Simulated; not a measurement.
**NbC (Niobocarbide, Fm-3m): modes against biaxial strain in the (001) plane**

Aim: how do the optical modes of NbC (Niobocarbide, Fm-3m) shift and split under this strain?

Program: an electronic-structure code. Level of theory: DFT LDA, scalar-relativistic, plane waves, PAW; PAW set soft_1. Results are calculated unless marked as measured.

Most raw output is cut from this account.

### 1. The structure

It takes space group Fm-3m (No. 225, cubic). Conventional cell: a = 4.469 Å, b = 4.469 Å, c = 4.469 Å, α = 90.00°, β = 90.00°, γ = 90.00°. Nearest to C lie 6 Nb at 2.23 Å. Nearest to Nb lie 6 C at 2.23 Å. Farther neighbours are not listed.

Coordinates:

```cif
data_structure
_symmetry_space_group_name_H-M 'P 1'
_symmetry_Int_Tables_number 1
_cell_length_a 3.1601
_cell_length_b 3.1601
_cell_length_c 3.1601
_cell_angle_alpha 60.000
_cell_angle_beta 60.000
_cell_angle_gamma 60.000
_cell_volume 22.32
loop_
_atom_site_label
_atom_site_type_symbol
_atom_site_fract_x
_atom_site_fract_y
_atom_site_fract_z
_atom_site_occupancy
C1 C 0.50000 0.50000 0.50000 1
Nb2 Nb 0.00000 0.00000 0.00000 1
```

### 2. A rough relaxation first

The start is far from rest, so a relaxation with loose tolerances brings it close first.

input.yaml reads:

```yaml
crystal:
  lattice:
    - [0.0, 2.23455, 2.23455]
    - [2.23455, 0.0, 2.23455]
    - [2.23455, 2.23455, 0.0]
  atoms:
    - { symbol: C, position: [0.5, 0.5, 0.5] }
    - { symbol: Nb, position: [0.0, 0.0, 0.0] }
kpoints:
  mp_grid: { grid: [8, 8, 8] }
hamiltonian:
  xc: lda
  pseudopotentials: { kind: paw, paw: { folder: soft_1 }, xc_functional: pbe }
scf:
  occupations: { method: gaussian, width: 0.1 }
output:
  forces: true
  stress: true
  eigenvalues: true
relax:
  adjacent_minimum: "off"
  f_tol: 0.05
  max_steps: 80
  cell: { stress_tol: 0.5 }
```

On the command line:

```
$ dft run input.yaml --threads 4 --pin off --max-ram 10240MiB --backend cpu --events-out ev --progress --plain --runs-dir out
```

Elapsed: 1.3 s, on 4 threads of Arm Neoverse V1, shared host; peak memory 0.28 GiB; 4 s of CPU time.

The steps of the relaxation:

| step | energy less that of the first step (eV) | largest force component (eV/Å) | pressure (GPa) | volume (Å³) |
| --- | --- | --- | --- | --- |
| 1 | 0.0000 | 0.0000 | -8.89 | 22.32 |
| 2 | -0.0133 | 0.0000 | 5.28 | 21.37 |
| 3 | -0.0183 | 0.0000 | -0.23 | 21.71 |
| 4* | -0.0177 | 0.0000 | -0.27 | 21.71 |

Relaxation steps marked * repeat the geometry before them on a plane-wave basis chosen anew for their cell, so energy and pressure can jump there.

Forces are held to the 48 operations that the run works with; a distortion that breaks them can't arise in this run.

| conventional cell, symmetrised | before | after | change |
| --- | --- | --- | --- |
| a (Å) | 4.469 | 4.428 | -0.9 % |
| b (Å) | 4.469 | 4.428 | -0.9 % |
| c (Å) | 4.469 | 4.428 | -0.9 % |
| volume (Å³/atom) | 11.16 | 10.85 | -2.7 % |

The relaxed structure:

```xyz
2
Lattice="0.0000 2.2141 2.2141 2.2141 0.0000 2.2141 2.2141 2.2141 0.0000" Properties=species:S:1:pos:R:3 pbc="T T T"
C     2.2141    2.2141    2.2141
Nb    0.0000    0.0000    0.0000
```

Numbers from this step:

| Item | Value |
| --- | --- |
| pressure | -0.2707 GPa |
| volume per atom | 10.85 Å³ |
| gap on the k-mesh | 0 eV |

In this step the volume went from 11.16 to 10.85 Å³/atom.

### 3. Relaxation

The cell and atoms are relaxed, since residual forces and stress would shift the frequencies.

input.yaml, the sections that differ from step 2:

```yaml
crystal:
  lattice:
    - [0.0, 2.2141489242, 2.2141489242]
    - [2.2141489242, 0.0, 2.2141489242]
    - [2.2141489242, 2.2141489242, 0.0]
  atoms:
    - { symbol: C, position: [0.5, 0.5, 0.5] }
    - { symbol: Nb, position: [0.0, 0.0, 0.0] }
kpoints:
  mp_grid: { grid: [16, 16, 16] }
output:
  forces: true
  stress: true
  eigenvalues: true
  write_density: true
  write_potential: true
  elf: true
  volumetric_format: npy
relax:
  adjacent_minimum: "off"
  f_tol: 0.005
  max_steps: 80
  cell: { stress_tol: 0.05 }
# hamiltonian, scf: as in step 2
```

It took 3.4 s on 4 threads; peak memory 0.34 GiB.

Little changed from the start: no atom moved by 0.005 Å and no cell edge by 0.1 %.

Numbers from this step:

```
pressure : -0.001532 GPa
```

ELF in the ac plane of the conventional cell at fractional y = 0.000, with atoms of C and Nb within 0.2 Å of it. It is the smooth field of the valence electrons, not physical close to the nuclei.

Ten even steps from '0' (0.10) to '9' (0.76), each cell a mean:
```
59727942794496
98416999983279
43114677652124
43321122211234
99731477621589
68933898962697
06944952872792
27944965972794
99832799841699
76521244311467
22112344332112
76215899973147
89626976893389
28727920694495
```
Columns run along a (4.4 Å), rows up along c (4.4 Å), edges of the conventional cell, whose origin can differ from the input's. Atoms in or near the plane, at fractional coordinates: C at (0.50, 0.00), C at (0.00, 0.50), Nb at (0.00, 0.00), Nb at (0.50, 0.50).

Electrostatic potential energy in the ac plane of the conventional cell at fractional y = 0.000, with atoms of C and Nb within 0.2 Å of it. With pseudopotentials it is smooth inside the atoms' cores, unlike the true potential.

Ten even steps from '0' (-56 eV) to '9' (18 eV), each cell a mean:
```
01489621489630
24699966899853
67899999999986
99999988899999
89998644589998
36997410258984
03896200048961
14896300148962
68998532469996
99999866789999
88999999999998
45899988999864
02589843699741
00489610389620
```
Columns run along a (4.4 Å; values clipped at the 3rd and 97th percentile), rows up along c (4.4 Å), edges of the conventional cell, whose origin can differ from the input's. Atoms in or near the plane, at fractional coordinates: C at (0.50, 0.00), C at (0.00, 0.50), Nb at (0.00, 0.00), Nb at (0.50, 0.50).

Valence density in the ac plane of the conventional cell at fractional y = 0.000, with atoms of C and Nb within 0.2 Å of it. It is the smooth field of the valence electrons, not physical close to the nuclei.

Ten even steps from '_' (0.2 e/Å³) to '@' (5.1 e/Å³), each cell a mean:
```
@@%%--____..::::::..__..**@@
##==..____....::..______--**
::..______________________..
____________________________
..________..--==::________..
::::____..==%%@@##::____..::
::::..__::##@@@@@@==____::::
::::..__..**@@@@%%--____..::
::..______--**##==..____....
____________..::..__________
____________________________
==::________....________..--
@@##::____..::::::____..==%%
@@@@==____::::::::..__::##@@
```
Columns run along a (4.4 Å), rows up along c (4.4 Å), edges of the conventional cell, whose origin can differ from the input's. Atoms in or near the plane, at fractional coordinates: C at (0.50, 0.00), C at (0.00, 0.50), Nb at (0.00, 0.00), Nb at (0.50, 0.50).

In this step the volume went from 10.85 to 10.85 Å³/atom.

### 4. Tight relaxation

Phonons need small forces and stress, so the relaxation is finished with tight tolerances on 16×16×16 k points.

input.yaml, the sections that differ from step 3:

```yaml
crystal:
  lattice:
    - [0.0, 2.2134952015, 2.2134952015]
    - [2.2134952015, 0.0, 2.2134952015]
    - [2.2134952015, 2.2134952015, 0.0]
  atoms:
    - { symbol: C, position: [0.5, 0.5, 0.5] }
    - { symbol: Nb, position: [0.0, 0.0, 0.0] }
scf:
  occupations: { method: methfessel_paxton, width: 0.2 }
output:
  forces: true
  stress: true
  eigenvalues: true
relax:
  adjacent_minimum: "off"
  f_tol: 0.001
  max_steps: 60
  cell: { stress_tol: 0.01 }
# kpoints, hamiltonian: as in step 3
```

Elapsed: 2.8 s, on 4 threads; peak memory 0.35 GiB.

Little changed from the start: no atom moved by 0.005 Å and no cell edge by 0.1 %.

Numbers from this step:

- pressure: 0.007307 GPa
- volume per atom: 10.84 Å³

The forces vanish by symmetry and the pressure is 0.007 GPa, within the tolerances set. The cell now holds 10.84 Å³/atom.

### 5. Modes at rest

Phonons follow from the second derivative of the energy, found here by linear response.

The modes at rest are the reference of the series.

input.yaml, the sections that differ from step 4:

```yaml
crystal:
  lattice:
    - [0.0, 2.2134451066, 2.2134451066]
    - [2.2134451066, 0.0, 2.2134451066]
    - [2.2134451066, 2.2134451066, 0.0]
  atoms:
    - { symbol: C, position: [0.5, 0.5, 0.5] }
    - { symbol: Nb, position: [0.0, 0.0, 0.0] }
output:
  eigenvalues: true
phonons:
  method: dfpt
# kpoints, hamiltonian, scf: as in step 4
# relax: removed
```

The job ended after 8.9 s (4 threads; peak memory 0.58 GiB).

This step gave:

```
sum-rule residual before enforcement                    : 9.29e-5 eV/Å²
point group                                             : m-3m
highest optical mode at the zone centre (no LO-TO term) : 554.6 cm⁻¹
lowest optical zone-centre mode                         : 554.6 cm⁻¹
```

Patterns of degenerate modes are one choice out of their space. Modes at Γ, with each element's share of the kinetic energy:

| mode | frequency (cm⁻¹) | symmetry | C % | Nb % |
| --- | --- | --- | --- | --- |
| 1 | 0.0 | acoustic | 11 | 89 |
| 2 | 0.0 | acoustic | 11 | 89 |
| 3 | 0.0 | acoustic | 11 | 89 |
| 4 | 554.6 | T1u | 89 | 11 |
| 5 | 554.6 | T1u | 89 | 11 |
| 6 | 554.6 | T1u | 89 | 11 |

Displacements in mode 6 (554.6 cm⁻¹), the largest set to 1:
```
C1   0.00  0.08  1.00
Nb2  0.00 -0.01 -0.13
```

Before it was imposed, the acoustic sum rule was missed by 9.3e-5 eV/Å². Small misses are needed for a sound result but don't prove that mesh and cutoff are converged. The lowest optical mode is real, 555 cm⁻¹.

### 6. Relaxation of a member: biaxial strain of +4 % in the (001) plane

The cell takes a biaxial strain of +4 % in the (001) plane. The strained lengths are held, while the rest of the cell and the atoms relax.

input.yaml, the sections that differ from step 5:

```yaml
crystal:
  lattice:
    - [0.0, 2.3019829109, 2.1918534849]
    - [2.3019829109, 0.0, 2.1918534849]
    - [2.3019829109, 2.3019829109, 0.0]
  atoms:
    - { symbol: C, position: [0.5, 0.5, 0.5] }
    - { symbol: Nb, position: [0.0, 0.0, 0.0] }
  conventional_axes: [[-1, 1, 1], [1, -1, 1], [1, 1, -1]]
output:
  forces: true
  stress: true
  eigenvalues: true
relax:
  adjacent_minimum: "off"
  f_tol: 0.001
  max_steps: 60
  cell: { stress_tol: 0.01, fix: [a, b, gamma] }
# kpoints, hamiltonian, scf: as in step 5
# phonons: removed
```

Wall time 11 s (4 threads); peak memory 0.42 GiB; 42 s of CPU time.

Step by step:

| step | energy less that of the first step (eV) | largest force component (eV/Å) | pressure (GPa) | volume (Å³) |
| --- | --- | --- | --- | --- |
| 1 | 0.0000 | 0.0000 | -18.34 | 23.23 |
| 2 | -0.0007 | 0.0000 | -17.19 | 23.15 |
| 3 | -0.0007 | 0.0000 | -17.31 | 23.15 |
| 4* | -0.0006 | 0.0000 | -17.31 | 23.15 |
| 5 | -0.0006 | 0.0000 | -17.31 | 23.15 |
| 6* | -0.0006 | 0.0000 | -17.31 | 23.15 |

Relaxation steps marked * repeat the geometry before them on a plane-wave basis chosen anew for their cell, so energy and pressure can jump there.

Forces are held to the 16 operations that the run works with; a distortion that breaks them can't arise in this run.

| conventional cell, symmetrised | before | after | change |
| --- | --- | --- | --- |
| a (Å) | 3.255 | 3.255 | +0.0 % |
| b (Å) | 3.255 | 3.255 | +0.0 % |
| c (Å) | 4.384 | 4.369 | -0.3 % |
| volume (Å³/atom) | 11.61 | 11.58 | -0.3 % |

The relaxed structure:

```xyz
2
Lattice="0.0000 2.3020 2.1846 2.3020 0.0000 2.1846 2.3020 2.3020 0.0000" Properties=species:S:1:pos:R:3 pbc="T T T"
C     2.3020    2.3020    2.1846
Nb    0.0000    0.0000    0.0000
```

Numbers from this step:

```yaml
pressure: -17.31 GPa
volume_per_atom: 11.58 Å³
```

The forces vanish by symmetry.

### 7. Zone-centre modes of the member: biaxial strain of +4 % in the (001) plane

The zone-centre modes follow for biaxial strain of +4 % in the (001) plane.

input.yaml, the sections that differ from step 6:

```yaml
crystal:
  lattice:
    - [0.0, 2.3019829109, 2.1846331217]
    - [2.3019829109, 0.0, 2.1846331217]
    - [2.3019829109, 2.3019829109, 0.0]
  atoms:
    - { symbol: C, position: [0.5, 0.5, 0.5] }
    - { symbol: Nb, position: [0.0, 0.0, 0.0] }
output:
  eigenvalues: true
phonons:
  method: dfpt
# kpoints, hamiltonian, scf: as in step 6
# relax: removed
```

Run time: 23 s. Hardware: 4 threads; peak memory 0.81 GiB; 84 s of CPU time.

This step gave:

| Item | Value |
| --- | --- |
| sum-rule residual before enforcement | 5.40e-6 eV/Å² |
| point group | 4/mmm |
| highest optical mode at the zone centre (no LO-TO term) | 586.0 cm⁻¹ |
| lowest optical zone-centre mode | 420.8 cm⁻¹ |

Patterns of degenerate modes are one choice out of their space. The modes at Γ (shares of kinetic energy by element, %):

| mode | frequency (cm⁻¹) | symmetry | C % | Nb % |
| --- | --- | --- | --- | --- |
| 1 | 0.0 | acoustic | 11 | 89 |
| 2 | 0.0 | acoustic | 11 | 89 |
| 3 | 0.0 | acoustic | 11 | 89 |
| 4 | 420.8 | Eu | 89 | 11 |
| 5 | 420.8 | Eu | 89 | 11 |
| 6 | 586.0 | A2u | 89 | 11 |

Displacements in mode 4 (420.8 cm⁻¹), the largest set to 1:
```
C1   0.00  1.00  0.00
Nb2  0.00 -0.13  0.00
```

Displacements in mode 6 (586.0 cm⁻¹), the largest set to 1:
```
C1   0.00  0.00  1.00
Nb2  0.00  0.00 -0.13
```

The lowest optical mode is real, 421 cm⁻¹, and the highest lies at 586.0 cm⁻¹.

For the highest optical mode at the zone centre (no LO-TO term), step 5 gave 555 cm⁻¹; this run, with strain 4 %, gives 586 cm⁻¹ (+6 %).

### 8. Relaxation of a member: biaxial strain of -4 % in the (001) plane

The cell takes a biaxial strain of -4 % in the (001) plane. The strained lengths are held, while the rest of the cell and the atoms relax.

input.yaml, the sections that differ from step 7:

```yaml
crystal:
  lattice:
    - [0.0, 2.1249073022, 2.2366343989]
    - [2.1249073022, 0.0, 2.2366343989]
    - [2.1249073022, 2.1249073022, 0.0]
  atoms:
    - { symbol: C, position: [0.5, 0.5, 0.5] }
    - { symbol: Nb, position: [0.0, 0.0, 0.0] }
  conventional_axes: [[-1, 1, 1], [1, -1, 1], [1, 1, -1]]
output:
  forces: true
  stress: true
  eigenvalues: true
relax:
  adjacent_minimum: "off"
  f_tol: 0.001
  max_steps: 60
  cell: { stress_tol: 0.01, fix: [a, b, gamma] }
# kpoints, hamiltonian, scf: as in step 7
# phonons: removed
```

Wall time 6.3 s (4 threads); peak memory 0.4 GiB; 23 s of CPU time.

Relaxation path:

| step | energy less that of the first step (eV) | largest force component (eV/Å) | pressure (GPa) | volume (Å³) |
| --- | --- | --- | --- | --- |
| 1 | 0.0000 | 0.0000 | 29.61 | 20.20 |
| 2 | -0.0006 | 0.0000 | 28.05 | 20.28 |
| 3 | -0.0006 | 0.0000 | 28.15 | 20.28 |
| 4* | -0.0007 | 0.0000 | 28.16 | 20.28 |

Relaxation steps marked * repeat the geometry before them on a plane-wave basis chosen anew for their cell, so energy and pressure can jump there.

The run keeps the 16 symmetry operations that it works with, so distortions that break them were not tested.

| conventional cell, symmetrised | before | after | change |
| --- | --- | --- | --- |
| a (Å) | 3.005 | 3.005 | -0.0 % |
| b (Å) | 3.005 | 3.005 | -0.0 % |
| c (Å) | 4.473 | 4.491 | +0.4 % |
| volume (Å³/atom) | 10.10 | 10.14 | +0.4 % |

Final coordinates:

```xyz
2
Lattice="0.0000 2.1249 2.2456 2.1249 0.0000 2.2456 2.1249 2.1249 0.0000" Properties=species:S:1:pos:R:3 pbc="T T T"
C     2.1249    2.1249    2.2456
Nb    0.0000    0.0000    0.0000
```

This step gave:

- pressure: 28.16 GPa
- volume per atom: 10.14 Å³

The forces vanish by symmetry.

The cell grew by 0.4 % in volume.

### 9. Zone-centre modes of the member: biaxial strain of -4 % in the (001) plane

The zone-centre modes follow for biaxial strain of -4 % in the (001) plane.

input.yaml, the sections that differ from step 8:

```yaml
crystal:
  lattice:
    - [0.0, 2.1249073022, 2.2455788274]
    - [2.1249073022, 0.0, 2.2455788274]
    - [2.1249073022, 2.1249073022, 0.0]
  atoms:
    - { symbol: C, position: [0.5, 0.5, 0.5] }
    - { symbol: Nb, position: [0.0, 0.0, 0.0] }
output:
  eigenvalues: true
phonons:
  method: dfpt
# kpoints, hamiltonian, scf: as in step 8
# relax: removed
```

Elapsed: 21 s, on 4 threads; peak memory 0.77 GiB; 78 s of CPU time.

Numbers from this step:

| Property | Result |
| --- | --- |
| sum-rule residual before enforcement | 5.12e-5 eV/Å² |
| highest optical mode at the zone centre (no LO-TO term) | 685.0 cm⁻¹ |
| lowest optical zone-centre mode | 475.6 cm⁻¹ |

Patterns of degenerate modes are one choice out of their space. The modes at Γ (shares of kinetic energy by element, %):

| mode | frequency (cm⁻¹) | symmetry | C % | Nb % |
| --- | --- | --- | --- | --- |
| 1 | 0.0 | acoustic | 11 | 89 |
| 2 | 0.0 | acoustic | 11 | 89 |
| 3 | 0.0 | acoustic | 11 | 89 |
| 4 | 475.6 | A2u | 89 | 11 |
| 5 | 685.0 | Eu | 89 | 11 |
| 6 | 685.0 | Eu | 89 | 11 |

The lowest optical mode is real, 476 cm⁻¹, and the highest lies at 685.0 cm⁻¹.

Between step 5 and this run (strain -4 %) the value for the highest optical mode at the zone centre (no LO-TO term) moves from 555 cm⁻¹ to 685 cm⁻¹ (+24 %).

### 10. All members side by side

The members are set side by side, also those not shown above.

Stress is positive in compression; energies are extrapolated to zero smearing, and E0 is that at rest; the edges not held and the atoms are relaxed in each cell; all runs use 16×16×16 k points and Methfessel-Paxton smearing of 0.2 eV. State of the crystal along the series:

| strain (%) | in-plane stress (GPa) | free strain along [001] (%) | E - E0 (meV/atom) |
| --- | --- | --- | --- |
| -4 | 42.24 | 1.452 | 104.4 |
| -3 | 29.95 | 1.048 | 56.8 |
| -2 | 18.88 | 0.6739 | 24.36 |
| -1 | 8.884 | 0.3338 | 5.859 |
| 0 | 0.007307 | 0 | 0 |
| 1 | -7.823 | -0.3311 | 5.408 |
| 2 | -14.73 | -0.6529 | 20.92 |
| 3 | -20.75 | -0.9755 | 45.48 |
| 4 | -25.96 | -1.302 | 77.94 |

Optical modes are counted from below at rest and tracked from member to member by their patterns, and modes that stay within 0.3 cm⁻¹ of each other stand once; labels, where given, are those at rest; the edges not held and the atoms are relaxed in each cell; all runs use 16×16×16 k points and Methfessel-Paxton smearing of 0.2 eV. Optical modes along the series:

| strain (%) | optical mode 1 T1u, doublet (cm⁻¹) | optical mode 2 T1u, singlet (cm⁻¹) |
| --- | --- | --- |
| -4 | 685 | 475.6 |
| -3 | 652.6 | 502.3 |
| -2 | 620.1 | 523.8 |
| -1 | 587.3 | 541.2 |
| 0 | 554.6 | 554.6 |
| 1 | 522 | 564.6 |
| 2 | 488.9 | 572.4 |
| 3 | 454.9 | 579 |
| 4 | 420.8 | 586 |

Value and slope at zero strain of a cubic (a lower polynomial where under five rows exist) through the rows within 2 % of rest. Slopes at rest:

| mode | frequency (cm⁻¹) | shift per percent of strain (cm⁻¹) | shift per GPa of compressive stress (cm⁻¹) |
| --- | --- | --- | --- |
| optical mode 1 T1u, doublet | 554.6 | -32.59 | 3.91 |
| optical mode 2 T1u, singlet | 554.5 | 11.61 | -1.39 |

### 11. Summary of results

| Property | Result |
| --- | --- |
| members | 9 |
| highest optical mode at the zone centre (no LO-TO term), at rest | 554.6 cm⁻¹ |
| biaxial modulus in the (001) plane | 834 GPa |
| optical mode 1 T1u, doublet, shift per percent | -32.59 cm⁻¹ |
| optical mode 2 T1u, singlet, shift per percent | 11.61 cm⁻¹ |

What this shows: The stress changes by 8.34 GPa for each percent, a biaxial modulus of 834 GPa in the (001) plane. For each percent the free edge responds with -0.33 %. The strain lowers the symmetry: the level at 554.6 cm⁻¹ splits, into 685.0 and 475.6 cm⁻¹ at -4 %. Within 2 % of rest optical mode 2 T1u, singlet bends away from a straight line, so a single slope holds only near rest. The fastest shift in the table of slopes is -32.6 cm⁻¹ for each percent (optical mode 1 T1u, doublet), or 3.9 cm⁻¹ for each GPa of compressive stress. For small strain, the measured shift of a line that Raman or infrared light can see, divided by its slope, estimates the stress, if the state of stress is of this kind. These are harmonic frequencies at zero temperature: anharmonic shifts, linewidths and thermal expansion are left out. With no gap, or one that is small against the smearing, the frequencies hang on the k mesh and the smearing, most of all near Kohn anomalies. The runs are without spin polarisation, although the cell has an odd electron count. The PAW files were made for PBE; the program adapts parts of them to the functional of the run, but their partial waves stay those of PBE, an approximation that was not tested in this session. Only the zone centre was solved, so an instability at another wavevector cannot show here.

[Logs are printed without paths, hosts, clocks, repeated set-up lines and the standing remarks that a program may print on its own settings, such as how far it seeks lower states.]

[Hosts, paths, dates, database ids (printed as entryN), source tags and the programs' standing remarks are cut or masked in the printed files.]
